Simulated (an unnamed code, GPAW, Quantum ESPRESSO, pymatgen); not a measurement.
# V3Si: is the PBE cell converged?

A determination of V3Si (Physica Status Solidi, Sectio A: Applied Research 44 499 1977; from the Crystallography Open Database) has the symmetry Pm-3n by its coordinates and, in the standard setting, a = 4.7249 Å; the temperature isn't stated. Of 3 other database entries left by a screen for date, conditions and known doubts (one for each paper, copies merged, outliers from papers on other subjects dropped), 3 agree within 0.3 % on the edges; their volumes differ by -0.2 to +0.8 %. An edge of 4.7243 Å at 300 K is reported in arxiv:2309.11055. The runs start from another database entry of the same phase, one of these (a = 4.7320 Å). The calculations give a static lattice, without the thermal and zero-point expansion that the measured cell holds, so a cell somewhat smaller than measured can be the better one. Before PBE is judged against this, how far do numerical settings and the program move its result?

Program: the unnamed code. Level of theory: plane-wave DFT, scalar-relativistic, without spin-orbit coupling; levels PBE, program as each step says. Results are calculated unless marked as measured.

**1. The starting structure**

The structure is cubic, space group Pm-3n (No. 223). The conventional cell has a = 4.732 Å, b = 4.732 Å, c = 4.732 Å, α = 90.00°, β = 90.00°, γ = 90.00°. Nearest to V lie 2 V at 2.37 Å and 4 Si at 2.65 Å. Nearest to Si lie 12 V at 2.65 Å. Farther neighbours are not listed.

**2. PBE, the base run**

PBE is the base level; it sets the cell against which the other runs are read. The cutoff is 420 eV.

Contents of input.yaml:

```yaml
crystal:
  lattice:
    - [4.732, 0.0, 0.0]
    - [0.0, 4.732, 0.0]
    - [0.0, 0.0, 4.732]
  atoms:
    - { symbol: V, position: [0.25, 0.0, 0.5], spin: 2.0 }
    - { symbol: V, position: [0.5, 0.75, 0.0], spin: 2.0 }
    - { symbol: V, position: [0.75, 0.0, 0.5], spin: 2.0 }
    - { symbol: V, position: [0.5, 0.25, 0.0], spin: 2.0 }
    - { symbol: V, position: [0.0, 0.5, 0.75], spin: 2.0 }
    - { symbol: V, position: [0.0, 0.5, 0.25], spin: 2.0 }
    - { symbol: Si, position: [0.0, 0.0, 0.0] }
    - { symbol: Si, position: [0.5, 0.5, 0.5] }
magnetization:
  spin_polarized: true
kpoints:
  mp_grid: { grid: [7, 7, 7] }
scf:
  occupations: { method: fermi_dirac, width: 0.05 }
hamiltonian:
  xc: pbe
  pseudopotentials: { kind: paw, paw: { folder: soft_1 } }
relax:
  f_tol: 0.01
  max_steps: 60
  cell: { stress_tol: 0.02 }
output:
  forces: true
  stress: true
  write_density: true
  write_potential: true
  elf: true
  volumetric_format: npy
```

Started as:

```sh
$ dft run input.yaml --threads 4 --pin off --max-ram 16384MiB --backend cpu --events-out ev --progress --plain --runs-dir out
```

Numbers of over 12 decimals in the logs are rounded to 6 here.

Log:

```text
Engine: dft, aarch64-unknown-linux-gnu
Pseudopotentials: kind: paw
Pseudopotential: V, paw, valence charge 13, recommended cutoff 420 eV (normal), soft_1/V.paw
Pseudopotential: Si, paw, valence charge 4, recommended cutoff 420 eV (normal), soft_1/Si.paw
Functional definition: PBE
  parameter kappa = 0.804
  parameter beta = 0.066725
  exchange = pbe_x(kappa = kappa, mu = beta*pi^2/3)
  correlation = pbe_c(beta = beta)
Crystal: 8 atoms, lattice volume = 105.958 Å³
Basis set: ecut = 420 eV, 2103 PW (Γ), exchange–correlation on 64×64×64 points (8 copies of the dense FFT grid, shifted against one another)
Bands: 59, of which v1, the nominal top of the filled ones, is band 43 counted from 1 (42 counted from 0)
Symmetry: 48 space group operations
Space group: Pm-3n (ITA 223), of the structure as read, at distance tolerance 4.7e-5 Å
Magnetic group: BNS 223.104 (UNI 1606), of the structure as read, at distance tolerance 4.7e-5 Å
k-points: 20 of 343
Non-local potential: V, projectors of the file, l = 0: 3, l = 1: 2, l = 2: 3, l = 3: 1
Non-local potential: Si, projectors of the file, l = 0: 2, l = 1: 2, l = 2: 1
PAW form: soft (Blöchl's): semilocal exchange-correlation on the pseudo side does not see the compensation charge
PAW one-centre angular grid: V, 590 points (default); XC on 64 Gauss nodes
PAW one-centre angular grid: Si, 110 points (default); XC on 64 Gauss nodes
Initial density: superposition of atomic densities (chi_scale 0.1, normalization cell)
Starting moments: Σ|m| = 12 μB on 6 of 8 sites
Initial wavefunctions: pseudopotential atomic-orbital guess
Functional: x = pbe(κ = 0.804, μ = 0.219515), c = pbe(β = 0.066725)
SCF iter   1: F=—  HF=-18745.374677 eV  |F-HF|=—  |Δ(HF+E_count)|=         —  Δρ=8.80e-2 (↑8.80e-2 ↓4.16e-2)  dr2=3.83e0  dr2_m=3.66e0  M=6.565 μB ∫|m|=6.785 μB  β_m=0.30  ethr=3.10e-3  ⟨swp⟩=6.1  Hψ=7984  notcnv=0
Mixer restart at iter 1: flushing history
preconditioner: auto → Kerker (q_TF=auto, 2.635 Å⁻¹)  [metal: Δε(μ)=0.008 eV  Ē_g=5.831 eV  σ=0.050 eV  W_gap=0.04  n_scr=26 (ndim 8)  ℏωp=22.2 eV  f_vac=0.000  D(μ)=6.98/eV (n_scr^D=80)]
spin=Collinear: Kerker preconditioning applied to the charge; magnetization (m = ρ↑ − ρ↓) channel mixes plain (no charge-response kernel on spin).
SCF iter   2: F=—  HF=-18744.793423 eV  |F-HF|=—  |Δ(HF+E_count)|=   5.81e-1  Δρ=5.94e-2 (↑5.94e-2 ↓4.06e-2)  dr2=1.19e0  dr2_m=2.20e0  M=6.014 μB ∫|m|=6.239 μB  β_m=0.63  ethr=3.10e-3  ⟨swp⟩=2.0  Hψ=3521  notcnv=0  defer=178
SCF iter   3: F=—  HF=-18748.834800 eV  |F-HF|=—  |Δ(HF+E_count)|=    4.04e0  Δρ=2.43e-2 (↑2.43e-2 ↓2.31e-2)  dr2=1.24e-1  dr2_m=5.21e-1  M=3.907 μB ∫|m|=4.104 μB  β_m=0.82  ethr=1.38e-3  ⟨swp⟩=2.2  Hψ=3684  notcnv=0  defer=178
SCF iter   4: F=—  HF=-18749.662318 eV  |F-HF|=—  |Δ(HF+E_count)|=         —  Δρ=9.10e-3 (↑9.10e-3 ↓7.49e-3)  dr2=2.19e-2  dr2_m=5.91e-2  M=1.417 μB ∫|m|=1.508 μB  β_m=0.82  ethr=1.44e-4  ⟨swp⟩=3.2  Hψ=4859  notcnv=0  defer=165
Mixer restart at iter 4: flushing history
SCF iter   5: F=—  HF=-18749.829513 eV  |F-HF|=—  |Δ(HF+E_count)|=   1.67e-1  Δρ=6.14e-3 (↑6.14e-3 ↓4.02e-3)  dr2=1.15e-2  dr2_m=2.37e-2  M=1.074 μB ∫|m|=1.128 μB  β_m=0.80  ethr=2.55e-5  ⟨swp⟩=2.4  Hψ=4108  notcnv=0  defer=243
SCF iter   6: F=—  HF=-18749.842447 eV  |F-HF|=—  |Δ(HF+E_count)|=   1.29e-2  Δρ=2.72e-3 (↑1.05e-3 ↓2.72e-3)  dr2=4.37e-3  dr2_m=2.76e-3  M=0.592 μB ∫|m|=0.607 μB  β_m=0.94  ethr=1.34e-5  ⟨swp⟩=2.0  Hψ=4167  notcnv=0  defer=243
SCF iter   7: F=—  HF=-18749.849212 eV  |F-HF|=—  |Δ(HF+E_count)|=   6.76e-3  Δρ=1.05e-3 (↑1.05e-3 ↓1.02e-3)  dr2=1.79e-4  dr2_m=9.91e-4  M=0.430 μB ∫|m|=0.438 μB  β_m=0.97  ethr=5.08e-6  ⟨swp⟩=2.0  Hψ=4358  notcnv=0  defer=237
SCF iter   8: F=—  HF=-18749.849900 eV  |F-HF|=—  |Δ(HF+E_count)|=   6.88e-4  Δρ=1.06e-3 (↑4.05e-4 ↓1.06e-3)  dr2=1.82e-3  dr2_m=2.26e-4  M=0.265 μB ∫|m|=0.269 μB  β_m=0.97  ethr=2.08e-7  ⟨swp⟩=2.5  Hψ=4337  notcnv=0  defer=236
SCF iter   9: F=—  HF=-18749.849968 eV  |F-HF|=—  |Δ(HF+E_count)|=   6.82e-5  Δρ=2.69e-4 (↑2.69e-4 ↓1.86e-4)  dr2=1.82e-5  dr2_m=4.59e-5  M=0.133 μB ∫|m|=0.134 μB  β_m=0.98  ethr=2.08e-7  ⟨swp⟩=2.5  Hψ=4200  notcnv=0  defer=237
SCF iter  10: F=—  HF=-18749.850032 eV  |F-HF|=—  |Δ(HF+E_count)|=   6.35e-5  Δρ=6.35e-5 (↑6.35e-5 ↓5.93e-5)  dr2=6.72e-7  dr2_m=3.47e-6  M=0.035 μB ∫|m|=0.036 μB  β_m=0.99  ethr=2.11e-8  ⟨swp⟩=2.0  Hψ=4138  notcnv=0  defer=237
SCF iter  11: F=—  HF=-18749.850036 eV  |F-HF|=—  |Δ(HF+E_count)|=   4.79e-6  Δρ=2.10e-5 (↑1.66e-5 ↓2.10e-5)  dr2=5.51e-8  dr2_m=3.28e-7  M=0.011 μB ∫|m|=0.011 μB  β_m=1.00  ethr=7.81e-10  ⟨swp⟩=2.5  Hψ=4224  notcnv=0  defer=237
SCF iter  12: F=—  HF=-18749.850037 eV  |F-HF|=—  |Δ(HF+E_count)|=   4.16e-7  Δρ=1.57e-6 (↑1.21e-6 ↓1.57e-6)  dr2=1.40e-9  dr2_m=1.01e-9  M=0.001 μB ∫|m|=0.001 μB  β_m=1.00  ethr=6.40e-11  ⟨swp⟩=3.0  Hψ=4633  notcnv=0  defer=237
SCF iter  13: F=—  HF=-18749.850037 eV  |F-HF|=—  |Δ(HF+E_count)|=   5.47e-9  Δρ=1.72e-7 (↑1.72e-7 ↓1.52e-7)  dr2=4.48e-11  dr2_m=3.12e-12  M=-0.000 μB ∫|m|=0.000 μB  β_m=1.00  ethr=1.62e-12  ⟨swp⟩=2.0  Hψ=4138  notcnv=0  defer=237
SCF iter  14: F=-18749.850037 eV  HF=-18749.850037 eV  |F-HF|=7.28e-12  |Δ(HF+E_count)|=  7.28e-12  Δρ=4.30e-8 (↑2.81e-8 ↓4.30e-8)  dr2=3.45e-12  dr2_m=4.47e-13  M=-0.000 μB ∫|m|=0.000 μB  ethr=1.00e-12  ⟨swp⟩=3.3  Hψ=8408  notcnv=0
WARN: the starting moments were not kept: the SCF closed with an absolute magnetisation of 2.6e-5 μB, where they sum to 12 μB in size (6 sites). That is at most 0.1 of that sum. Measured as dr2_m measures the in/out step, that magnetisation stands 5.6e-11 eV from none, at or under the dr2_threshold of 1.0e-7 eV: it is no larger than a step whose dr2_m would equal this threshold. The system may hold no moment; this SC [...]
SCF 1 converged in 14 iterations: F = -18749.850037 eV  dr2 = 3.45e-12
  greatest PAW one-centre occupation: 1.000 electrons in one spin orbital (limit 2), on the V atom at site 3 (counted from 0), in its partial waves of l = 0
relax step   1: F+E_penalty+E_count = -18749.85003675 eV  Δ(F+E_penalty+E_count) = +0.000e0 eV  max|allowed force component| = 2.111e-17 eV/Å  Δτ_max = 0.0000 Å  P = -3.566 GPa  Ω = 105.958 Å³  (14 SCF iters, accepted)
[...]
relax step   2: F+E_penalty+E_count = -18749.87534922 eV  Δ(F+E_penalty+E_count) = -2.531e-2 eV  max|allowed force component| = 5.349e-17 eV/Å  Δτ_max = 0.0000 Å  P = +0.186 GPa  Ω = 103.833 Å³  energy of the carried Pulay correction = +2.468e-3 eV  (9 SCF iters, dr2 threshold 8.00e-7 eV, accepted)
[...]
relax step   3: F+E_penalty+E_count = -18749.87528619 eV  Δ(F+E_penalty+E_count) = +6.303e-5 eV  max|allowed force component| = 5.349e-17 eV/Å  Δτ_max = 0.0000 Å  P = -0.006 GPa  Ω = 103.936 Å³  energy of the carried Pulay correction = +2.347e-3 eV  (8 SCF iters, dr2 threshold 8.67e-8 eV, accepted)
[...]
relax step   4: F+E_penalty+E_count = -18749.87292304 eV  Δ(F+E_penalty+E_count) = +2.363e-3 eV  max|allowed force component| = 4.149e-17 eV/Å  Δτ_max = 0.0000 Å  P = -0.005 GPa  Ω = 103.936 Å³  stress off target by 4.77e-3 GPa  SCF on the basis re-selected at this cell (its energy is not comparable with the rows above)  (9 SCF iters)
basis re-selected at this cell: Δ(F+E_penalty+E_count) = +2.363e-3 eV, ΔP = +0.001 GPa vs the last step (what re-selecting the basis moved, of the pressure what is left beyond the Pulay correction that the steps carried, after the strain that the cell walked since its last selection, with what the two solves' SCF thresholds leave and, on support functions, any second-order correction that the steps lacked; it is no m [...]
SCF converged after 9 iterations
Magnetization: -0.0000 μB (43.0000 up, 43.0000 down)
Absolute magnetization: 0.0000 μB (∫|ρ↑−ρ↓|, with the PAW one-centre terms)
Spin contamination: 0.0000 ħ² per cell (⟨S²⟩ above its minimum at these occupations)
Per-site moments (μB) at R_I (Å): [(-1.1699701531804772e-6, 0.969728), (-1.1699701530427653e-6, 0.969728), (-1.1699701531453969e-6, 0.969728), (-1.1699701528923979e-6, 0.969728), (-1.1699701531601384e-6, 0.969728), (-1.1699701532400829e-6, 0.969728), (2.574771616560127e-8, 1.084189), (2.5747716280806254e-8, 1.084189)]
Free energy (F): -18749.872923 eV
Harris-Foulkes:  -18749.872923 eV  (|F-HF|=7.28e-12)
Internal energy: -18749.759938 eV  (E = F + TS)
E sigma→0 (E₀):  -18749.816430 eV
Entropy (-TS):   -0.112985 eV (-14.123 meV/atom)
Fermi energy:    15.804617 eV
--- Per-component energies (eV) ---
  E_band       = -852.277867
  E_kinetic    = 1867.041810
  E_local      = -6722.913640  (includes V_loc(G=0)·N_el)
  E_nonlocal   = 536.552771
  E_hartree    = 2863.115863
  E_xc         = -808.835858
  E_vxc        = -976.553441  (∫ρ·V_xc dr)
  E_paw        = -7779.435631  (= ΣΔE_a)
  E_vpaw       = -1282.642248  (= ΣTr[D̂ρ^β])
  E_aug_tail   = 0.005138  (compensation charges beyond the density's cutoff)
  E_ewald      = -8705.290392
  E_smearing   = -0.112985  (= −TS)
  E_closure    = -0.000000  (closes the sum)
  Σ components = -18749.872923   (vs F -18749.872923, Δ=0.00e0)
--- Forces (eV/Å), atoms counted from 1 ---
  atom   1  V     -0.00000000     0.00000000    -0.00000000
  atom   2  V      0.00000000    -0.00000000    -0.00000000
  atom   3  V      0.00000000    -0.00000000     0.00000000
  atom   4  V     -0.00000000     0.00000000     0.00000000
  atom   5  V      0.00000000    -0.00000000    -0.00000000
  atom   6  V     -0.00000000     0.00000000     0.00000000
  atom   7  Si     0.00000000     0.00000000     0.00000000
  atom   8  Si    -0.00000000     0.00000000     0.00000000
  max |Σ_I F_I| component: 1.50e-17 eV/Å
--- Stress (GPa, compression-positive) ---
       -0.004773      -0.000000      -0.000000
       -0.000000      -0.004773       0.000000
        0.000000       0.000000      -0.004773
  P = ⅓ Tr σ = -0.0048 GPa (-0.048 kbar)
--- Band table (eV; the first three rows and the last of 40) ---
  k-point 0 ↑: bands = [... 39 lower, 15.2083, 15.2083, 15.2083, 15.7904, 15.7904, 17.8150, 17.8150, 17.8150, ... 12 higher]
  k-point 1 ↑: bands = [... 39 lower, 15.2091, 15.2358, 15.2358, 15.8144, 15.8465, 17.5815, 17.7477, 17.7477, ... 12 higher]
  k-point 2 ↑: bands = [... 39 lower, 15.2003, 15.2089, 15.2089, 15.7983, 15.8501, 16.9607, 17.6392, 17.6392, ... 12 higher]
  k-point 19 ↓: bands = [... 39 lower, 15.6024, 15.7233, 15.7953, 15.7953, 15.8751, 15.8751, 15.8819, 16.1506, ... 12 higher]
--- Relaxed structure (3 steps of the walk, 3 accepted, 1 SCFs on fresh bases) ---
  F+E_penalty+E_count = -18749.87292304 eV   max|allowed force component| = 4.149e-17 eV/Å   (the final SCF, on the basis selected at the relaxed cell)
  cell:  # Å, volume = 103.9364 Å³
    - [4.701711, 0, 0.0]
    - [0, 4.701711, 0]
    - [0.0, 0, 4.701711]
  atoms:
    - { symbol: V, position: [0.25, 0, 0.5] }
    - { symbol: V, position: [0.5, 0.750000, 0] }
    - { symbol: V, position: [0.750000, 0, 0.5] }
    - { symbol: V, position: [0.5, 0.25, 0] }
    - { symbol: V, position: [0, 0.5, 0.750000] }
    - { symbol: V, position: [0, 0.5, 0.25] }
    - { symbol: Si, position: [0, 0, 0] }
    - { symbol: Si, position: [0.5, 0.5, 0.5] }
```

Wall time 24 s (4 threads of Arm Neoverse V1, shared host); peak memory 0.59 GiB.

Step by step:

| step | energy less that of the first step (eV) | largest force component (eV/Å) | pressure (GPa) | volume (Å³) |
| --- | --- | --- | --- | --- |
| 1 | 0.0000 | 0.0000 | -3.57 | 105.96 |
| 2 | -0.0253 | 0.0000 | 0.19 | 103.83 |
| 3 | -0.0252 | 0.0000 | -0.01 | 103.94 |
| 4* | -0.0229 | 0.0000 | 0.00 | 103.94 |

Relaxation steps marked * repeat the geometry before them on a plane-wave basis chosen anew for their cell, so energy and pressure can jump there.

Forces are held to the 48 operations that the run works with; a distortion that breaks them can't arise in this run.

| conventional cell, symmetrised | before | after | change |
| --- | --- | --- | --- |
| a (Å) | 4.732 | 4.702 | -0.6 % |
| b (Å) | 4.732 | 4.702 | -0.6 % |
| c (Å) | 4.732 | 4.702 | -0.6 % |
| volume (Å³/atom) | 13.24 | 12.99 | -1.9 % |

The relaxed structure:

```
V Si
1.0
     4.70171    0.00000    0.00000
     0.00000    4.70171    0.00000
     0.00000    0.00000    4.70171
V Si
6 2
Direct
  0.25000 0.00000 0.50000
  0.50000 0.75000 0.00000
  0.75000 0.00000 0.50000
  0.50000 0.25000 0.00000
  0.00000 0.50000 0.75000
  0.00000 0.50000 0.25000
  0.00000 0.00000 0.00000
  0.50000 0.50000 0.50000
```

Conventional cell: a = 4.7017 Å (-0.49 %); volume 12.992 Å³ an atom; the starting moments died out.

PBE: volume error -1.5 %.

**3. PBE, k-mesh 4×4×4**

This run takes the base input with another k-mesh, to see whether the cell has converged in Brillouin-zone sampling.

Changes to input.yaml since step 2:

```diff
@@ -17,3 +17,3 @@
 kpoints:
-  mp_grid: { grid: [7, 7, 7] }
+  mp_grid: { grid: [4, 4, 4] }
 scf:
@@ -30,5 +30 @@
   stress: true
-  write_density: true
-  write_potential: true
-  elf: true
-  volumetric_format: npy
```

Log:

```text
[...]
Crystal: 8 atoms, lattice volume = 105.958 Å³
Basis set: ecut = 420 eV, 2103 PW (Γ), exchange–correlation on 64×64×64 points (8 copies of the dense FFT grid, shifted against one another)
Bands: 59, of which v1, the nominal top of the filled ones, is band 43 counted from 1 (42 counted from 0)
Symmetry: 48 space group operations
[...]
atoms:
    - { symbol: V, position: [0.250000, 0, 0.500000] }
    - { symbol: V, position: [0.500000, 0.750000, 0] }
    - { symbol: V, position: [0.750000, 0, 0.500000] }
    - { symbol: V, position: [0.500000, 0.250000, 0] }
    - { symbol: V, position: [0, 0.500000, 0.750000] }
    - { symbol: V, position: [0, 0.500000, 0.250000] }
    - { symbol: Si, position: [0, 0, 0] }
    - { symbol: Si, position: [0.500000, 0.500000, 0.500000] }
[key lines of the parts left out:]
SCF converged after 8 iterations
Magnetization: -0.0000 μB (43.0000 up, 43.0000 down)
Free energy (F): -18749.906916 eV
Fermi energy:    15.857146 eV
P = ⅓ Tr σ = -0.0095 GPa (-0.095 kbar)
```

Wall time 9.8 s (4 threads); peak memory 0.51 GiB; 36 s of CPU time.

Conventional cell: a = 4.6981 Å (-0.57 %); volume 12.962 Å³ an atom; the starting moments died out.

PBE, k-mesh 4×4×4: volume error -1.7 %, against -1.5 % for PBE; the edges move by 0.08 % at most.

**4. PBE, cutoff 300 eV**

This run takes the base input with another plane-wave cutoff. Stress converges more slowly with the basis than energy does, so cells feel a low cutoff first.

Changes to input.yaml since step 3:

```diff
@@ -17,3 +17,3 @@
 kpoints:
-  mp_grid: { grid: [4, 4, 4] }
+  mp_grid: { grid: [7, 7, 7] }
 scf:
@@ -30 +30,3 @@
   stress: true
+basis:
+  ecutwfc: 300
```

Log:

```text
Warning: basis.ecutwfc = 300 eV is below the records' recommended 420 eV, and the density's cutoff is lower with it unless basis.ecutrho_ratio is high enough to keep the records' density cutoff: compare with a run at a higher cutoff
[...]
Crystal: 8 atoms, lattice volume = 105.958 Å³
[...]
- [4.696721, 0, 0]
    - [0, 4.696721, 0]
    - [0, 0, 4.696721]
  atoms:
    - { symbol: V, position: [0.25, 0, 0.5] }
    - { symbol: V, position: [0.5, 0.75, 0] }
    - { symbol: V, position: [0.75, 0, 0.5] }
    - { symbol: V, position: [0.5, 0.25, 0] }
    - { symbol: V, position: [0, 0.5, 0.75] }
    - { symbol: V, position: [0, 0.5, 0.25] }
    - { symbol: Si, position: [0, 0, 0] }
    - { symbol: Si, position: [0.5, 0.5, 0.5] }
[key lines of the parts left out:]
SCF converged after 9 iterations
Magnetization: 0.0000 μB (43.0000 up, 43.0000 down)
Free energy (F): -18749.166193 eV
Fermi energy:    15.853513 eV
P = ⅓ Tr σ = -0.0198 GPa (-0.198 kbar)
```

The job ended after 32 s (4 threads; peak memory 0.48 GiB).

Conventional cell: a = 4.6967 Å (-0.60 %); volume 12.951 Å³ an atom; the starting moments died out.

PBE, cutoff 300 eV: volume error -1.8 %, against -1.5 % for PBE; the edges move by 0.11 % at most.

**5. PBE, cutoff 600 eV**

This run takes the base input with another plane-wave cutoff. Stress converges more slowly with the basis than energy does, so cells feel a low cutoff first.

Changes to input.yaml since step 4:

```diff
@@ -31,2 +31,2 @@
 basis:
-  ecutwfc: 300
+  ecutwfc: 600
```

Log:

```text
[...]
Crystal: 8 atoms, lattice volume = 105.958 Å³
Basis set: ecut = 600 eV, 3575 PW (Γ), exchange–correlation on 80×80×80 points (8 copies of the dense FFT grid, shifted against one another)
Bands: 59, of which v1, the nominal top of the filled ones, is band 43 counted from 1 (42 counted from 0)
Symmetry: 48 space group operations
[...]
- [4.701081, 0, 0]
    - [0, 4.701081, 0]
    - [0, 0, 4.701081]
  atoms:
    - { symbol: V, position: [0.25, 0, 0.5] }
    - { symbol: V, position: [0.5, 0.750000, 0] }
    - { symbol: V, position: [0.750000, 0, 0.5] }
    - { symbol: V, position: [0.5, 0.25, 0] }
    - { symbol: V, position: [0, 0.5, 0.750000] }
    - { symbol: V, position: [0, 0.5, 0.25] }
    - { symbol: Si, position: [0, 0, 0] }
    - { symbol: Si, position: [0.5, 0.5, 0.5] }
[key lines of the parts left out:]
SCF converged after 8 iterations
Magnetization: -0.0000 μB (43.0000 up, 43.0000 down)
Free energy (F): -18749.901096 eV
Fermi energy:    15.809301 eV
P = ⅓ Tr σ = -0.0063 GPa (-0.063 kbar)
```

Run time: 33 s. Hardware: 4 threads; peak memory 0.76 GiB.

Conventional cell: a = 4.7011 Å (-0.50 %); volume 12.987 Å³ an atom; the starting moments died out.

PBE, cutoff 600 eV: volume error -1.5 %, against -1.5 % for PBE; the edges move by 0.01 % at most.

(Part 1 of 2 ends here.)

[Logs are printed without paths, hosts, clocks, repeated set-up lines and the standing remarks that a program may print on its own settings, such as how far it seeks lower states.]

[Hosts, paths, dates, database ids (printed as entryN), source tags and the programs' standing remarks are cut or masked in the printed files.]

[Quantum ESPRESSO's closing line is left out.]

[This study's Quantum ESPRESSO runs used version 7.5.]
